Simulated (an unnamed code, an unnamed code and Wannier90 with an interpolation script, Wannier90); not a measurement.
**CaF2 (Fluorite): what limits a Wannier interpolation of GW**

Wanted: errors and cost of interpolated bands of CaF2 (Fluorite) under coarser or faulty settings.

Calculated with Wannier90 4.0.3; maximally localised Wannier functions from the overlaps of LDA states (plane waves, PAW).

## 1. The starting structure

Symmetry: Fm-3m, No. 225, cubic system. The conventional cell has a = 5.462 Å, b = 5.462 Å, c = 5.462 Å, α = 90.00°, β = 90.00°, γ = 90.00°. Nearest to Ca lie 8 F at 2.37 Å. F has 4 Ca at 2.37 Å nearest. Farther neighbours and most contacts between anions are not listed.

The cell and positions come from the Crystallography Open Database and are kept as given unless a step says otherwise.

## 2. Wannier model on 16×16×16, by Wannier90

Localised functions give a small Hamiltonian that interpolates between mesh points at no cost.

w.win

```
num_iter = 1200
conv_tol = 1.0e-8
conv_window = 5
dis_num_iter = 4000
dis_conv_tol = 1.0e-8
dis_mix_ratio = 0.7
write_hr = true
use_ws_distance = false
num_print_cycles = 50
! dft wannier90 interface
! projections by site (counted from 0) and shell: 0 4S, 1 2P, 2 2P
! states of the run's bands (counted from 1): 1-21
num_bands = 21
num_wann  = 7
dis_win_min = -0.05
dis_win_max = 19.81
dis_froz_min = -0.05
dis_froz_max = 10.32
guiding_centres = true

begin unit_cell_cart
Ang
                      0.0                    2.731                    2.731
                    2.731                      0.0                    2.731
                    2.731                    2.731                      0.0
end unit_cell_cart

begin atoms_frac
Ca                       0.0                      0.0                      0.0
F                       0.25                     0.25                     0.25
F                       0.75                     0.75                     0.75
end atoms_frac

mp_grid = 16 16 16

[... the mesh's points ...]
```

Started as:

```bash
OMP_NUM_THREADS=1 mpirun -n 8 wannier90.x w > wannier90.x.log
```

Numbers of over 12 decimals in the logs are rounded to 6 here.

The log of the run:

```text
TEM
                                    ------

                              Lattice Vectors (Ang)
                    a_1     0.000000   2.731000   2.731000
                    a_2     2.731000   0.000000   2.731000
                    a_3     2.731000   2.731000   0.000000

                   Unit Cell Volume:      40.73757  (Ang^3)

                        Reciprocal-Space Vectors (Ang^-1)
                    b_1    -1.150345   1.150345   1.150345
                    b_2     1.150345  -1.150345   1.150345
                    b_3     1.150345   1.150345  -1.150345

 *----------------------------------------------------------------------------*
 |   Site       Fractional Coordinate          Cartesian Coordinate (Ang)     |
 +----------------------------------------------------------------------------+
 | ca   1   0.00000   0.00000   0.00000   |    0.00000   0.00000   0.00000    |
 | f    1   0.25000   0.25000   0.25000   |    1.36550   1.36550   1.36550    |
 | f    2   0.75000   0.75000   0.75000   |    4.09650   4.09650   4.09650    |
 *----------------------------------------------------------------------------*
                                ------------
                                K-POINT GRID
                                ------------

             Grid size = 16 x 16 x 16      Total points = 4096

 *---------------------------------- MAIN ------------------------------------*
 |  Number of Wannier Functions               :                 7             |
 |  Number of Objective Wannier Functions     :                 7             |
 |  Number of input Bloch states              :                21             |
 |  Output verbosity (1=low, 5=high)          :                 1             |
 |  Timing Level (1=low, 5=high)              :                 1             |
 |  Optimisation (0=memory, 3=speed)          :                 3             |
 |  Length Unit                               :               Ang             |
 |  Post-processing setup (write *.nnkp)      :                 F             |
 |  Using Gamma-only branch of algorithms     :                 F             |
 *----------------------------------------------------------------------------*
 *------------------------------- WANNIERISE ---------------------------------*
 |  Total number of iterations                :              1200             |
 |  Number of CG steps before reset           :                 5             |
 |  Trial step length for line search         :             2.000             |
 |  Convergence tolerence                     :         0.100E-07             |
 |  Convergence window                        :                 5             |
 |  Iterations between writing output         :                50             |
 |  Iterations between backing up to disk     :               100             |
[...]
+--------------------------------------------------------------------+<-- CONV

 ------------------------------------------------------------------------------
 Initial State
  WF centre and spread    1  ( -0.000000,  0.000000,  0.000000 )     4.50184018
  WF centre and spread    2  (  1.365500,  1.365500,  1.365500 )     0.71580812
  WF centre and spread    3  (  1.365500,  1.365500,  1.365500 )     0.71580812
[...]
Sum of centres and spreads ( 16.386000, 16.386000, 16.386000 )     8.79668887

      0     0.880E+01     0.0000000000        8.7966888669       9.28  <-- CONV
        O_D=      0.0014823 O_OD=      0.2785417 O_TOT=      8.7966889 <-- SPRD
 ------------------------------------------------------------------------------
 Cycle:      1
[...]
Sum of centres and spreads ( 16.386000, 16.386000, 16.386000 )     8.77417530

      1    -0.225E-01     0.0455779679        8.7741753016       9.33  <-- CONV
        O_D=      0.0014939 O_OD=      0.2560166 O_TOT=      8.7741753 <-- SPRD
 Delta: O_D=  0.1154598E-04 O_OD= -0.2252511E-01 O_TOT= -0.2251357E-01 <-- DLTA
 ------------------------------------------------------------------------------
 Cycle:     50
[...]
Sum of centres and spreads ( 16.386000, 16.386000, 16.386000 )     8.69666006

     50    -0.159E-05     0.0005728898        8.6966600557      11.32  <-- CONV
        O_D=      0.0013060 O_OD=      0.1786893 O_TOT=      8.6966601 <-- SPRD
 Delta: O_D= -0.1263796E-07 O_OD= -0.1580541E-05 O_TOT= -0.1593179E-05 <-- DLTA
 ------------------------------------------------------------------------------

             <<<     Delta < 1.000E-08  over  5 iterations     >>>
             <<< Wannierisation convergence criteria satisfied >>>

 Final State
[...]
WF centre and spread    6  (  4.096500,  4.096500,  4.096500 )     0.68616375
  WF centre and spread    7  (  4.096500,  4.096500,  4.096500 )     0.68616375
  Sum of centres and spreads ( 16.386000, 16.386000, 16.386000 )     8.69665296

         Spreads (Ang^2)       Omega I      =     8.516664844
        ================       Omega D      =     0.001302862
                               Omega OD     =     0.178685257
    Final Spread (Ang^2)       Omega Total  =     8.696652962
 ------------------------------------------------------------------------------

 Writing checkpoint file w.chk... done

 *---------------------------------------------------------------------------*
 |                               PLOTTING                                    |
 *---------------------------------------------------------------------------*

 All done: wannier90 exiting
```

Hardware: 8 MPI ranks of Arm Neoverse V2, shared host.

Numbers from this step:

- gauge-invariant spread: 8.517 Å²
- diagonal spread: 0.001303 Å²
- off-diagonal spread: 0.1787 Å²
- total spread: 8.697 Å²
- disentanglement steps: 317
- r.m.s. interpolation error: 0.001533 eV
- r.m.s. error near the gap: 0.001711 eV

Near the gap the model misses directly solved bands by 1.7 meV r.m.s. and by 28 meV at most in the window tested. This tests the starting bands, not the corrections carried with them.

## 3. Wannier model on 16×16×16, by the program's own minimiser

This step: maximally localised Wannier functions, LDA, plane waves, PAW.

input.yaml

```yaml
crystal:
  lattice:
    - [0.0, 2.731, 2.731]
    - [2.731, 0.0, 2.731]
    - [2.731, 2.731, 0.0]
  atoms:
    - { symbol: Ca, position: [0.0, 0.0, 0.0] }
    - { symbol: F, position: [0.25, 0.25, 0.25] }
    - { symbol: F, position: [0.75, 0.75, 0.75] }
kpoints:
  mp_grid: { grid: [8, 8, 8] }
hamiltonian:
  xc: lda
scf:
  occupations: { method: fixed }
  n_extra_bands: 30
output:
  wannier:
    kmesh: [16, 16, 16]
    projections: [{ species: Ca, l: s, shell: 4 }, { species: F, l: p, shell: 2 }]
    minimise: true
    write_hr: true
    seedname: w
    conv_tol: 1.0e-06
    max_iter: 20000
    stability_check: false
    disentanglement:
      window: [-0.05, 19.81]
      frozen_window: [-0.05, 10.32]
      conv_tol: 1.0e-08
```

Started as:

```bash
dft run input.yaml --threads 12 --pin off --max-ram 22118MiB --backend cpu --events-out ev --progress --plain --runs-dir out
```

The log of the run:

```text
scf.n_extra_bands = 30 over 12 filled bands (N_el = 24.0): the run solves 42 bands
Engine: dft, aarch64-unknown-linux-gnu
Pseudopotentials: kind: paw
Pseudopotential: Ca, paw, valence charge 10, recommended cutoff 420 eV (normal), Ca.paw
Pseudopotential: F, paw, valence charge 7, recommended cutoff 420 eV (normal), F.paw
Functional definition: SPW92
  exchange = slater_x
  correlation = pw_c
Crystal: 3 atoms, lattice volume = 40.738 Å³
Basis set: ecut = 420 eV, 821 PW (Γ)
Bands: 42, of which v1, the nominal top of the filled ones, is band 12 counted from 1 (11 counted from 0)
Symmetry: 48 space group operations
Space group: Fm-3m (ITA 225), of the structure as read, at distance tolerance 3.4e-5 Å
k-points: 29 of 512
Non-local potential: Ca, projectors of the file, l = 0: 3, l = 1: 2, l = 2: 2
Non-local potential: F, projectors of the file, l = 0: 2, l = 1: 2, l = 2: 1
PAW form: soft (Blöchl's): semilocal exchange-correlation on the pseudo side does not see the compensation charge
PAW frozen core: Ca, regenerated for the run's functional, and the local potential with it (the file was generated under x = pbe(κ = 0.804, μ = 0.219515), c = pbe(β = 0.066725))
PAW frozen core: F, regenerated for the run's functional, and the local potential with it (the file was generated under x = pbe(κ = 0.804, μ = 0.219515), c = pbe(β = 0.066725))
PAW one-centre angular grid: Ca, 110 points (default); XC on 64 Gauss nodes
PAW one-centre angular grid: F, 110 points (default); XC on 64 Gauss nodes
Initial density: superposition of atomic densities (neutral atoms: chi_scale 0, normalization atom), corrected by the library's trained network
[...]
SCF 1 converged in 6 iterations: F = -3366.591874 eV  dr2 = 5.76e-9
[...]
NSCF: frozen V_eff on 148 k-points
the Wannier pass solved 148 of the 4096 points of its mesh, and has the states at the others by symmetry: states obtained by the crystal's operations at points that were solved too leave a residual of 3.69e-13 eV (read by the count's bands and the next), within 4.76e-6 eV
SCF converged after 6 iterations
Free energy (F): -3366.591874 eV
Harris-Foulkes:  -3366.591874 eV  (|F-HF|=4.96e-9)
Internal energy: -3366.591874 eV  (E = F + TS)
E sigma→0 (E₀):  -3366.591874 eV
Fermi energy:    2.890495 eV
--- Per-component energies (eV) ---
  E_band       = -193.090814
  E_kinetic    = 688.887783
  E_local      = -1787.314768  (includes V_loc(G=0)·N_el)
  E_nonlocal   = 218.034310
  E_hartree    = 630.499667
  E_xc         = -292.600235
  E_vxc        = -373.774041  (∫ρ·V_xc dr)
  E_paw        = -1191.221958  (= ΣΔE_a)
  E_vpaw       = -199.925287  (= ΣTr[D̂ρ^β])
  E_aug_tail   = 0.004021  (compensation charges beyond the density's cutoff)
  E_ewald      = -1633.390363
  E_core_change = 0.509669  (= ΣΔE_core)
  E_smearing   = -0.000000  (= −TS)
  E_closure    = 0.000000  (closes the sum)
  Σ components = -3366.591874   (vs F -3366.591874, Δ=0.00e0)
--- Band table (eV; the first three rows and the last of 29) ---
  k-point 0: bands = [... 8 lower, 0.7286, 2.6314, 2.6314, 2.6314, 9.8157, 11.9369, 11.9369, 14.0858, ... 26 higher]
  k-point 1: bands = [... 8 lower, 0.8607, 2.4405, 2.5568, 2.5568, 10.2203, 11.9698, 11.9698, 13.9332, ... 26 higher]
  k-point 2: bands = [... 8 lower, 1.1702, 2.0463, 2.3696, 2.3696, 11.1386, 12.0487, 12.0487, 13.6742, ... 26 higher]
  k-point 28: bands = [... 8 lower, 1.8264, 1.8264, 2.6045, 2.7986, 11.1072, 12.5447, 12.7423, 12.7423, ... 26 higher]
Wannier search: line search 1 of at most 20000: gauge-dependent spread (as the search counts it) 0.2575835 Å², largest recent change 2.3e-2 Å² against conv_tol 1.0e-6 Å², 0 stops escaped
```

It took 15 s on 12 threads; peak memory 3 GiB.

Reading the cycles: dr2 is the Hartree energy of the density residual (eV), the measure of convergence; HF is the Harris–Foulkes estimate of the energy, which meets the free energy F at convergence.

Numbers from this step:

```
gauge-invariant spread     : 8.517 Å²
diagonal spread            : 0.001305 Å²
off-diagonal spread        : 0.1787 Å²
total spread               : 8.697 Å²
least projectability       : 0.6008
localisation steps         : 56
disentanglement steps      : 414
r.m.s. interpolation error : 0.001534 eV
r.m.s. error near the gap  : 0.001711 eV
```

Near the gap the model misses directly solved bands by 1.7 meV r.m.s. and by 28 meV at most in the window tested. This tests the starting bands, not the corrections carried with them.

Frozen up to 7.43 eV; above it the model need not follow the bands. Electronic bands along the path, in eV, zero at the valence-band top; v1 is the highest filled band, c1 the lowest empty one:

```
    point     v4     v3     v2     v1     c1
        Γ  -2.16  -0.26  -0.26  -0.26   6.93
  halfway  -1.67  -1.17  -0.26  -0.26   9.36
        X  -1.68  -0.37  -0.37   0.00  14.38
  halfway  -1.64  -0.45  -0.39  -0.02  14.72
        U  -1.54  -0.66  -0.45  -0.10  14.69
jump to K  -1.54  -0.66  -0.45  -0.10  14.69
  halfway  -1.38  -1.22  -0.83  -0.23  10.17
        Γ  -2.16  -0.26  -0.26  -0.26   6.93
  halfway  -1.72  -0.84  -0.52  -0.52   9.31
        L  -1.33  -1.27  -0.85  -0.85  12.72
  halfway  -1.31  -0.99  -0.51  -0.44  13.41
        W  -1.06  -1.06  -0.29  -0.09  15.12
  halfway  -1.51  -0.58  -0.34  -0.04  14.87
        X  -1.68  -0.37  -0.37   0.00  14.38
```

The same for Kohn-Sham, solved directly:

```
point     v4     v3     v2     v1    c1
    Γ  -2.16  -0.26  -0.26  -0.26  6.93
    X  -1.68  -0.37  -0.37   0.00  7.88
    U  -1.54  -0.66  -0.45  -0.10  8.15
    K  -1.54  -0.66  -0.45  -0.10  8.15
    Γ  -2.16  -0.26  -0.26  -0.26  6.93
    L  -1.33  -1.27  -0.85  -0.85  9.27
    W  -1.06  -1.06  -0.29  -0.09  8.22
    X  -1.68  -0.37  -0.37   0.00  7.88
```

The first set of electronic bands as a text plot (rows in eV, shown from -2.8 to 12.9 only):

```
   12.6 |         ++         ++                 ++++
   11.9 |                                      +
   11.3 |        +             +              +
   10.6 |
   10.0 |       +               +            +
    9.3 |      +                 +          +
    8.7 |    ++                            +
    8.0 |   +                     ++
    7.4 |  +                        ++   ++
    6.7 |++                           +++
    6.0 |
    5.4 |
    4.7 |
    4.1 |
    3.4 |
    2.8 |
    2.1 |
    1.5 |
    0.8 |
    0.2 |           ********                             ********
   -0.5 |***************************************  ***************
   -1.2 |   *****          *******          ******************
   -1.8 | ****************************   ****************   *****
   -2.5 |**      ************        ****               *********
         Γ           X  U|K            Γ         L        W     X
```

(Continued in part 2 of 2.)

[Paths, hosts, dates, memory and timing lines, banners, echoed tables and standing remarks are left out of the program output.]

[Logs are printed without paths, hosts, clocks, repeated set-up lines and the standing remarks that a program may print on its own settings, such as how far it seeks lower states.]

[Runs of the session that timed out or met a known fault of the program may be left out.]

[Hosts, paths, dates, database ids (printed as entryN), source tags and the programs' standing remarks are cut or masked in the printed files.]
